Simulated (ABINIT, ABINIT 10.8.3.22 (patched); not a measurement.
## How slowly RPA converges: BN (P6_3/mmc)

How does the RPA correlation energy of BN (P6_3/mmc) approach its basis limit?

Program: ABINIT 10.8.3.22 (patched build). Level of theory: PBE and many-body steps on it, plane waves. Results are calculated unless marked as measured.

The database entry behind the starting cell differs from later determinations by our own check (about 0.3 % short, minor phase), so it need not match the best structure at ambient conditions.

### Step 1. The structure

It takes space group P6_3/mmc (No. 194, hexagonal). Conventional cell: a = 2.498 Å, b = 2.498 Å, c = 6.636 Å, α = 90.00°, β = 90.00°, γ = 120.00°. Nearest to B lie 3 N at 1.44 Å. Nearest to N lie 3 B at 1.44 Å. Farther neighbours and most contacts between anions are not listed.

The cell and positions come from the Crystallography Open Database and are kept as given unless a step says otherwise.

### Step 2. Empty states on the mesh, 3×3×2 mesh, 125 bands

This step: ABINIT 10.8.3.22 (patched build); DFT, PBE, plane waves, norm-conserving pseudopotentials.

The sums over transitions need many empty states on a uniform mesh; this step solves for them.

Input file run.abi:

```
acell 3*1.0 Angstrom
rprim 
  2.498240000029 -0.000000000007 0.000000000000
  -1.249120000009 2.163539304779 0.000000000000
  0.000000000000 0.000000000000 6.635700000000
ntypat 2
znucl 5 7
natom 4
typat 1 1 2 2
xred 
  0.333333333333 0.666666666667 0.250000000000
  0.666666666667 0.333333333333 0.750000000000
  0.333333333333 0.666666666667 0.750000000000
  0.666666666667 0.333333333333 0.250000000000
pp_dirpath "pseudos"
pseudos "B.upf, N.upf"
ecut 36
ngkpt 3 3 2
nshiftk 1
shiftk 0 0 0
kptopt 1
chksymbreak 0
iscf -2
irdden 1
istwfk *1
nband 125
nbdbuf 10
tolwfr 1e-09
nstep 60
prtvol 0
indata_prefix "in"
outdata_prefix "out"
tmpdata_prefix "tmp"
```

Run with:

```bash
> abinit run.abi > log
```

Numbers of over 12 decimals in the logs are rounded to 6 here.

What it wrote:

```text
.Version 10.8.3.22 of ABINIT. v10.8.2 released Aug 2026.

 Symmetries : space group P6_3/m m c (#194); Bravais hP (primitive hexag.)
[... echo of the input left out ...]
== DATASET  1 ==================================================================
-   mpi_nproc: 1, omp_nthreads: -1 (-1 if OMP is not activated)

--- !DatasetInfo
iteration_state: {dtset: 1, }
dimensions: {natom: 4, nkpt: 6, mband: 125, nsppol: 1, nspinor: 1, nspden: 1, mpw: 2505, }
cutoff_energies: {ecut:  36.0, pawecutdg:  -1.0, }
electrons: {nelect:   1.60000000E+01, charge:   0.00000000E+00, occopt:   1.00000000E+00, tsmear:   1.00000000E-02, }

 Real(R)+Recip(G) space primitive vectors, cartesian coordinates (Bohr,Bohr^-1):
 R(1)=  4.7209894  0.0000000  0.0000000  G(1)=  0.2118200  0.1222943  0.0000000
 R(2)= -2.3604947  4.0884967  0.0000000  G(2)=  0.0000000  0.2445887  0.0000000
 R(3)=  0.0000000  0.0000000 12.5396557  G(3)=  0.0000000  0.0000000  0.0797470
 Unit cell volume ucvol=  2.4203730E+02 bohr^3
 Angles (23,13,12)=  9.00000000E+01  9.00000000E+01  1.20000000E+02 degrees

 getcut: wavevector=  0.0000  0.0000  0.0000  ngfft=  27  27  72
         ecut(hartree)=     36.000   => boxcut(ratio)=   2.04104

--- Pseudopotential description ------------------------------------------------
- B Generated using ONCVPSP code by D. R. Hamann
-  5.00000   3.00000  171031                  znucl, zion, pspdat
12 -101130 1 -1 1534                          pspcod,pspxc,lmax,lloc,mmax
     nproj     2     2
  pspatm : epsatm=    3.38844616
         --- l  ekb(1:nproj) -->
             0    8.382104    1.234201
             1   -3.719492   -0.867526
 pspatm: atomic psp has been read  and splines computed

- N Generated using ONCVPSP code by D. R. Hamann
-  7.00000   5.00000  171031                  znucl, zion, pspdat
12 -101130 1 -1 1058                          pspcod,pspxc,lmax,lloc,mmax
     nproj     2     2
  pspatm : epsatm=    5.20977870
         --- l  ekb(1:nproj) -->
             0    7.494509    0.636305
[...]
pspatm: atomic psp has been read  and splines computed

--------------------------------------------------------------------------------

================================================================================
 prteigrs : about to open file out_EIG
 Non-SCF case, kpt    1 (  0.00000  0.00000  0.00000), residuals and eigenvalues=
  2.67E-10  2.76E-10  2.28E-10  6.14E-10  2.74E-10  4.97E-10  2.80E-10  7.78E-10
  2.96E-10  7.13E-10  8.23E-11  4.56E-10  2.74E-10  9.00E-10  4.02E-10  2.57E-10
  6.06E-10  5.72E-10  3.38E-10  6.63E-10  4.90E-10  4.88E-10  8.24E-10  9.06E-10
[...]
2.24E-05  1.21E-04  7.09E-05  2.64E-04  1.88E-04
 -5.5040E-01 -5.3954E-01 -1.2489E-01 -4.6915E-02  5.5552E-02  5.5552E-02
  5.6920E-02  5.6920E-02  2.9934E-01  4.8429E-01  5.3462E-01  5.3462E-01
  5.3915E-01  5.3915E-01  5.5934E-01  5.8554E-01  6.5534E-01  7.1796E-01
[...]
4.0086E+00  4.0408E+00  4.0408E+00  4.0691E+00  4.0691E+00  4.1332E+00
  4.1332E+00  4.1458E+00  4.2031E+00  4.2960E+00  4.2987E+00  4.3184E+00
  4.3200E+00  4.3202E+00  4.3613E+00  4.3616E+00  4.3856E+00
 prteigrs : prtvol=0 or 1, do not print more k-points.

--- !ResultsGS
iteration_state: {dtset: 1, }
comment   : Summary of ground state results
lattice_vectors:
- [  4.7209894,  -0.0000000,   0.0000000, ]
- [ -2.3604947,   4.0884967,   0.0000000, ]
- [  0.0000000,   0.0000000,  12.5396557, ]
lattice_lengths: [   4.72099,    4.72099,   12.53966, ]
lattice_angles: [ 90.000,  90.000, 120.000, ] # degrees, (23, 13, 12)
lattice_volume:   2.4203730E+02
convergence: {deltae:  0.000E+00, res2:  0.000E+00, residm:  9.955E-10, diffor:  0.000E+00, }
etotal    :  -2.68144217E+01
entropy   :   0.00000000E+00
fermie    :   1.04594142E-01
cartesian_stress_tensor: null
pressure_GPa: null
xred      :
- [  3.3333E-01,   6.6667E-01,   2.5000E-01,  B]
- [  6.6667E-01,   3.3333E-01,   7.5000E-01,  B]
- [  3.3333E-01,   6.6667E-01,   7.5000E-01,  N]
- [  6.6667E-01,   3.3333E-01,   2.5000E-01,  N]
cartesian_forces: null
force_length_stats: {min: null, max: null, mean: null, }

 Integrated electronic density in atomic spheres:
 ------------------------------------------------
 Atom  Sphere_radius  Integrated_density
[...]
================================================================================

 ----iterations are completed or convergence reached----

 Mean square residual over all n,k,spin=   40.718E-11; max=  99.546E-11
 reduced coordinates (array xred) for    4 atoms
[...]
0.333333333333      0.666666666667      0.750000000000
       0.666666666667      0.333333333333      0.250000000000

 cartesian coordinates (angstrom) at end:
    1      3.67e-12     1.442360     1.658925
    2      1.249120     0.721180     4.976775
    3      3.67e-12     1.442360     4.976775
    4      1.249120     0.721180     1.658925
 length scales=  1.889726125908  1.889726125908  1.889726125908 bohr
              =  1.000000000000  1.000000000000  1.000000000000 angstroms
 prteigrs : about to open file out_EIG
 Eigenvalues (hartree) for nkpt=   6  k points:
 kpt#   1, nband=125, wtk=  0.05556, kpt=  0.0000  0.0000  0.0000 (reduced coord)
[...]
3.95213    3.95429    3.98866    3.98866    4.00864    4.04076    4.04076    4.06907
   4.06907    4.13321    4.13321    4.14576    4.20308    4.29602    4.29869    4.31844
   4.32004    4.32018    4.36130    4.36162    4.38559
 prteigrs : prtvol=0 or 1, do not print more k-points.

== END DATASET(S) ==============================================================
================================================================================

 -outvars: echo values of variables after computation  --------
            nband         125
             nkpt           6
          spgroup         194
 [... the other variables as echoed above ...]

 Calculation completed.
```

Elapsed: 46 s, on 1 MPI rank of Arm Neoverse V1, shared host; peak memory 0.09 GiB.

Numbers from this step:

```
gap                                                           : 4.687 eV
k of the valence top                                          : 0.3333, 0.3333, 0.5
k of the conduction bottom                                    : 0.3333, 0.3333, 0.5
least direct gap                                              : 4.687 eV
k points computed                                             : 6
lowest point of the top converged band, above the valence top : 108.5329 eV
```

On this mesh the gap is 4.687 eV.

The density comes from a self-consistent run that is not shown.

### Step 3. RPA energy: 3×3×2 mesh, 25 bands, screening to 43.5 eV

The RPA dielectric matrix is built and inverted for each q.

This step: RPA screening on PBE, plane waves, norm-conserving pseudopotentials.

run.abi: that of step 2 with these lines changed.

```diff
@@ -22,10 +22,15 @@
 chksymbreak 0
-iscf -2
-irdden 1
 istwfk *1
-nband 125
-nbdbuf 10
-tolwfr 1e-09
-nstep 60
-prtvol 0
+occopt 1
+irdwfk 1
+optdriver 3
+nband 25
+ecuteps 1.6
+inclvkb 2
+awtr 1
+symchi 1
+gwcalctyp 1
+nfreqre 0
+nfreqim 8
+gwrpacorr 1
 indata_prefix "in"
```

Run with:

```bash
> abinit run.abi > log
```

What it wrote:

```text
.Version 10.8.3.22 of ABINIT. v10.8.2 released Aug 2026.

 Symmetries : space group P6_3/m m c (#194); Bravais hP (primitive hexag.)
[... echo of the input left out ...]
== DATASET  1 ==================================================================
-   mpi_nproc: 1, omp_nthreads: -1 (-1 if OMP is not activated)

--- !DatasetInfo
iteration_state: {dtset: 1, }
dimensions: {natom: 4, nkpt: 6, mband: 25, nsppol: 1, nspinor: 1, nspden: 1, mpw: 2505, }
cutoff_energies: {ecut:  36.0, pawecutdg:  -1.0, }
electrons: {nelect:   1.60000000E+01, charge:   0.00000000E+00, occopt:   1.00000000E+00, tsmear:   1.00000000E-02, }

 SCREENING: Calculation of the susceptibility and dielectric matrices

 Based on a program developped by R.W. Godby, V. Olevano, G. Onida, and L. Reining.
 Incorporated in ABINIT by V. Olevano, G.-M. Rignanese, and M. Torrent.
.Using double precision arithmetic ; gwpc =  8

[... cell and pseudopotentials left out ...]
--------------------------------------------------------------------------------

 ==== K-mesh for the wavefunctions ====
 Number of points in the irreducible wedge :     6
[... list of points left out ...]
 Together with 24 symmetry operations and time-reversal symmetry
 yields    18 points in the full Brillouin Zone.

 ==== Q-mesh for the screening function ====
 Number of points in the irreducible wedge :     6
[... list of points left out ...]
 Together with 24 symmetry operations and time-reversal symmetry
 yields    18 points in the full Brillouin Zone.

 setmesh: FFT mesh size selected  =    20x   20x   48
          total number of points  =        19200

 vcoul_init : cutoff-mode = AUXILIARY_FUNCTION
 q-points for optical limit:   1
     1)      0.000010    0.000020    0.000030

- screening: taking advantage of time-reversal symmetry
- Maximum band index for partially occupied states nbvw = 8
- Remaining bands to be divided among processors   nbcw = 17
- Number of bands treated by each node ~17

 Number of electrons calculated from density =   16.0000; Expected =   16.0000
 average of density, n =  0.066106
 r_s =    1.5342
 omega_plasma =   24.8013 [eV]

 calculating chi0 at frequencies [eV] :
  1    0.000000E+00    0.000000E+00
  2    0.000000E+00    1.343289E+03
  3    0.000000E+00    2.404413E+02
[...]
8    0.000000E+00    3.079585E+00
  9    0.000000E+00    5.512287E-01

--------------------------------------------------------------------------------
  q-point number  1        q = ( 0.000000, 0.000000, 0.000000) [r.l.u.]
--------------------------------------------------------------------------------
[... chi0 elements left out ...]
  [... further frequencies ...]

 For q-point:  0.000010 0.000020 0.000030
  dielectric constant =   4.7959
  dielectric constant without local fields =   5.0528

  Average fulfillment of the sum rule on Im[epsilon] for q-point    1 :     47.52  [%]
[... wings left out ...]
  q-point number  2        q = ( 0.333333, 0.000000, 0.000000) [r.l.u.]
--------------------------------------------------------------------------------
[... chi0 elements left out ...]
  [... further frequencies ...]

  Average fulfillment of the sum rule on Im[epsilon] for q-point    2 :     53.75  [%]

 [... 4 further q-points ...]
```

It took 4.2 s on 1 MPI rank; peak memory 0.11 GiB.

This step gave:

| Property | Result |
| --- | --- |
| ε∞ with local fields, on this mesh, along the program's q direction | 4.796 |
| the same without local fields | 5.053 |
| plasma frequency | 24.80 eV |
| plane waves in the screening matrix | 25 |
| RPA correlation energy | -6.952 eV |

Local fields lower ε∞ by 5 %. On a Γ-centred mesh this coarse the value itself is usually too large, while a short band sum pulls it down.

### Step 4. RPA energy: 3×3×2 mesh, 45 bands, screening to 70.7 eV

run.abi: that of step 3 with these lines changed.

```diff
@@ -26,4 +26,4 @@
 optdriver 3
-nband 25
-ecuteps 1.6
+nband 45
+ecuteps 2.6
 inclvkb 2
```

Run with:

```bash
> abinit run.abi > log
```

What it wrote:

```text
.Version 10.8.3.22 of ABINIT. v10.8.2 released Aug 2026.

 Symmetries : space group P6_3/m m c (#194); Bravais hP (primitive hexag.)
[... echo of the input left out ...]
== DATASET  1 ==================================================================
-   mpi_nproc: 1, omp_nthreads: -1 (-1 if OMP is not activated)

--- !DatasetInfo
iteration_state: {dtset: 1, }
dimensions: {natom: 4, nkpt: 6, mband: 45, nsppol: 1, nspinor: 1, nspden: 1, mpw: 2505, }
cutoff_energies: {ecut:  36.0, pawecutdg:  -1.0, }
electrons: {nelect:   1.60000000E+01, charge:   0.00000000E+00, occopt:   1.00000000E+00, tsmear:   1.00000000E-02, }

 SCREENING: Calculation of the susceptibility and dielectric matrices

 Based on a program developped by R.W. Godby, V. Olevano, G. Onida, and L. Reining.
 Incorporated in ABINIT by V. Olevano, G.-M. Rignanese, and M. Torrent.
.Using double precision arithmetic ; gwpc =  8

[... cell and pseudopotentials left out ...]
--------------------------------------------------------------------------------

 ==== K-mesh for the wavefunctions ====
 Number of points in the irreducible wedge :     6
[...]
- Number of bands treated by each node ~37

 Number of electrons calculated from density =   16.0000; Expected =   16.0000
 average of density, n =  0.066106
 r_s =    1.5342
 omega_plasma =   24.8013 [eV]

 calculating chi0 at frequencies [eV] :
  1    0.000000E+00    0.000000E+00
  2    0.000000E+00    1.343289E+03
  3    0.000000E+00    2.404413E+02
[...]
8    0.000000E+00    3.079585E+00
  9    0.000000E+00    5.512287E-01

--------------------------------------------------------------------------------
  q-point number  1        q = ( 0.000000, 0.000000, 0.000000) [r.l.u.]
--------------------------------------------------------------------------------
[... chi0 elements left out ...]
  [... further frequencies ...]

 For q-point:  0.000010 0.000020 0.000030
  dielectric constant =   4.7999
  dielectric constant without local fields =   5.0857

  Average fulfillment of the sum rule on Im[epsilon] for q-point    1 :     66.85  [%]
[... wings left out ...]
  q-point number  2        q = ( 0.333333, 0.000000, 0.000000) [r.l.u.]
--------------------------------------------------------------------------------
[... chi0 elements left out ...]
  [... further frequencies ...]

  Average fulfillment of the sum rule on Im[epsilon] for q-point    2 :     70.54  [%]

 [... 4 further q-points ...]
```

The job ended after 6.7 s (1 MPI rank; peak memory 0.13 GiB).

Numbers from this step:

* ε∞ with local fields, on this mesh, along the program's q direction: 4.800
* the same without local fields: 5.086
* plasma frequency: 24.80 eV
* plane waves in the screening matrix: 51
* RPA correlation energy: -12.66 eV

### Step 5. RPA energy: 3×3×2 mesh, 77 bands, screening to 108.8 eV

run.abi: that of step 4 with these lines changed.

```diff
@@ -26,4 +26,4 @@
 optdriver 3
-nband 45
-ecuteps 2.6
+nband 77
+ecuteps 4
 inclvkb 2
```

Run with:

```bash
> abinit run.abi > log
```

What it wrote:

```text
.Version 10.8.3.22 of ABINIT. v10.8.2 released Aug 2026.

 Symmetries : space group P6_3/m m c (#194); Bravais hP (primitive hexag.)
[... echo of the input left out ...]
== DATASET  1 ==================================================================
-   mpi_nproc: 1, omp_nthreads: -1 (-1 if OMP is not activated)

--- !DatasetInfo
iteration_state: {dtset: 1, }
dimensions: {natom: 4, nkpt: 6, mband: 77, nsppol: 1, nspinor: 1, nspden: 1, mpw: 2505, }
cutoff_energies: {ecut:  36.0, pawecutdg:  -1.0, }
[...]
[... chi0 elements left out ...]
  [... further frequencies ...]

 For q-point:  0.000010 0.000020 0.000030
  dielectric constant =   4.7849
  dielectric constant without local fields =   5.0925

  Average fulfillment of the sum rule on Im[epsilon] for q-point    1 :     81.14  [%]
[... wings left out ...]
  q-point number  2        q = ( 0.333333, 0.000000, 0.000000) [r.l.u.]
--------------------------------------------------------------------------------
[... chi0 elements left out ...]
  [... further frequencies ...]

  Average fulfillment of the sum rule on Im[epsilon] for q-point    2 :     82.83  [%]

 [... 4 further q-points ...]
```

Run time: 12 s. Hardware: 1 MPI rank; peak memory 0.19 GiB.

Numbers from this step:

| Item | Value |
| --- | --- |
| ε∞ with local fields, on this mesh, along the program's q direction | 4.785 |
| the same without local fields | 5.093 |
| plasma frequency | 24.80 eV |
| plane waves in the screening matrix | 83 |
| RPA correlation energy | -16.36 eV |

### Step 6. RPA energy: 3×3×2 mesh, 115 bands, screening to 144.2 eV

run.abi: that of step 5 with these lines changed.

```diff
@@ -26,4 +26,4 @@
 optdriver 3
-nband 77
-ecuteps 4
+nband 115
+ecuteps 5.3
 inclvkb 2
```

Run with:

```bash
> abinit run.abi > log
```

What it wrote:

```text
.Version 10.8.3.22 of ABINIT. v10.8.2 released Aug 2026.

 Symmetries : space group P6_3/m m c (#194); Bravais hP (primitive hexag.)
[... echo of the input left out ...]
== DATASET  1 ==================================================================
-   mpi_nproc: 1, omp_nthreads: -1 (-1 if OMP is not activated)

--- !DatasetInfo
iteration_state: {dtset: 1, }
dimensions: {natom: 4, nkpt: 6, mband: 115, nsppol: 1, nspinor: 1, nspden: 1, mpw: 2505, }
cutoff_energies: {ecut:  36.0, pawecutdg:  -1.0, }
[...]
[... chi0 elements left out ...]
  [... further frequencies ...]

 For q-point:  0.000010 0.000020 0.000030
  dielectric constant =   4.7344
  dielectric constant without local fields =   5.0944

  Average fulfillment of the sum rule on Im[epsilon] for q-point    1 :     87.58  [%]
[... wings left out ...]
  q-point number  2        q = ( 0.333333, 0.000000, 0.000000) [r.l.u.]
--------------------------------------------------------------------------------
[... chi0 elements left out ...]
  [... further frequencies ...]

  Average fulfillment of the sum rule on Im[epsilon] for q-point    2 :     88.47  [%]

 [... 4 further q-points ...]
```

Elapsed: 23 s, on 1 MPI rank; peak memory 0.2 GiB.

This step gave:

| Item | Value |
| --- | --- |
| ε∞ with local fields, on this mesh, along the program's q direction | 4.734 |
| the same without local fields | 5.094 |
| plasma frequency | 24.80 eV |
| plane waves in the screening matrix | 151 |
| RPA correlation energy | -19.61 eV |

### Step 7. RPA energy: 3×3×2 mesh, 45 bands, screening to 136.1 eV, 14 frequencies

run.abi: that of step 6 with these lines changed.

```diff
@@ -26,4 +26,4 @@
 optdriver 3
-nband 115
-ecuteps 5.3
+nband 45
+ecuteps 5
 inclvkb 2
@@ -33,3 +33,3 @@
 nfreqre 0
-nfreqim 8
+nfreqim 14
 gwrpacorr 1
```

Run with:

```bash
> abinit run.abi > log
```

What it wrote:

```text
.Version 10.8.3.22 of ABINIT. v10.8.2 released Aug 2026.

 Symmetries : space group P6_3/m m c (#194); Bravais hP (primitive hexag.)
[... echo of the input left out ...]
== DATASET  1 ==================================================================
-   mpi_nproc: 1, omp_nthreads: -1 (-1 if OMP is not activated)

--- !DatasetInfo
iteration_state: {dtset: 1, }
dimensions: {natom: 4, nkpt: 6, mband: 45, nsppol: 1, nspinor: 1, nspden: 1, mpw: 2505, }
cutoff_energies: {ecut:  36.0, pawecutdg:  -1.0, }
[...]
[... chi0 elements left out ...]
  [... further frequencies ...]

 For q-point:  0.000010 0.000020 0.000030
  dielectric constant =   4.7398
  dielectric constant without local fields =   5.0857

  Average fulfillment of the sum rule on Im[epsilon] for q-point    1 :     64.36  [%]
[... wings left out ...]
  q-point number  2        q = ( 0.333333, 0.000000, 0.000000) [r.l.u.]
--------------------------------------------------------------------------------
[... chi0 elements left out ...]
  [... further frequencies ...]

  Average fulfillment of the sum rule on Im[epsilon] for q-point    2 :     67.79  [%]

 [... 4 further q-points ...]
```

Run time: 11 s. Hardware: 1 MPI rank; peak memory 0.12 GiB.

This step gave:

- ε∞ with local fields, on this mesh, along the program's q direction: 4.740
- the same without local fields: 5.086
- plasma frequency: 24.80 eV
- plane waves in the screening matrix: 139
- RPA correlation energy: -14.54 eV

### Step 8. The rungs together

Times are wall times on 1 MPI rank of Arm Neoverse V1, shared host, good to a factor of about two.

| bands | cutoff (eV) | plane waves | frequencies | E_c (eV/atom) | time |
| --- | --- | --- | --- | --- | --- |
| 25 | 43.5 | 25 | 8 | -1.738 | 4.2 s |
| 45 | 70.7 | 51 | 8 | -3.165 | 6.7 s |
| 77 | 108.8 | 83 | 8 | -4.089 | 12 s |
| 115 | 144.2 | 151 | 8 | -4.903 | 23 s |
| 45 | 136.1 | 139 | 14 | -3.635 | 11 s |

### Step 9. Outcome

```
3×3×2 mesh, 25 bands, screening to 43.5 eV   : -1.738 eV/atom
3×3×2 mesh, 45 bands, screening to 70.7 eV   : -3.165 eV/atom
3×3×2 mesh, 77 bands, screening to 108.8 eV  : -4.089 eV/atom
3×3×2 mesh, 115 bands, screening to 144.2 eV : -4.903 eV/atom
limit by the two highest rungs               : -6.45 eV/atom
```

Rows off the diagonal of bands and cutoff are checks and stay out of the ladder. The energy is still falling: −0.814 eV/atom over the last rung. A line in cutoff^(−3/2) puts the limit near -6.45 eV/atom, 32 % beyond the top rung; the pair below gives -5.11, so the estimate is rough. The value holds the valence electrons of these pseudopotentials alone, on one mesh; differences between structures converge far faster than the total.

[Paths, hosts, dates, memory and timing lines, banners, echoed tables and standing remarks are left out of the program output.]

[Logs are printed without paths, hosts, clocks, repeated set-up lines and the standing remarks that a program may print on its own settings, such as how far it seeks lower states.]

[Runs of the session that timed out or met a known fault of the program may be left out.]

[Hosts, paths, dates, database ids (printed as entryN), source tags and the programs' standing remarks are cut or masked in the printed files.]

[G0W0 gaps are taken among the corrected bands and points alone; a level outside them can change the order at an edge.]

[Where the unnamed code stands beside ABINIT at settings called matched, ABINIT's density can come from a denser mesh and the files from another edition; pairs whose starting gaps differed by over 0.03 eV were left out, so agreement reads better than it is.]
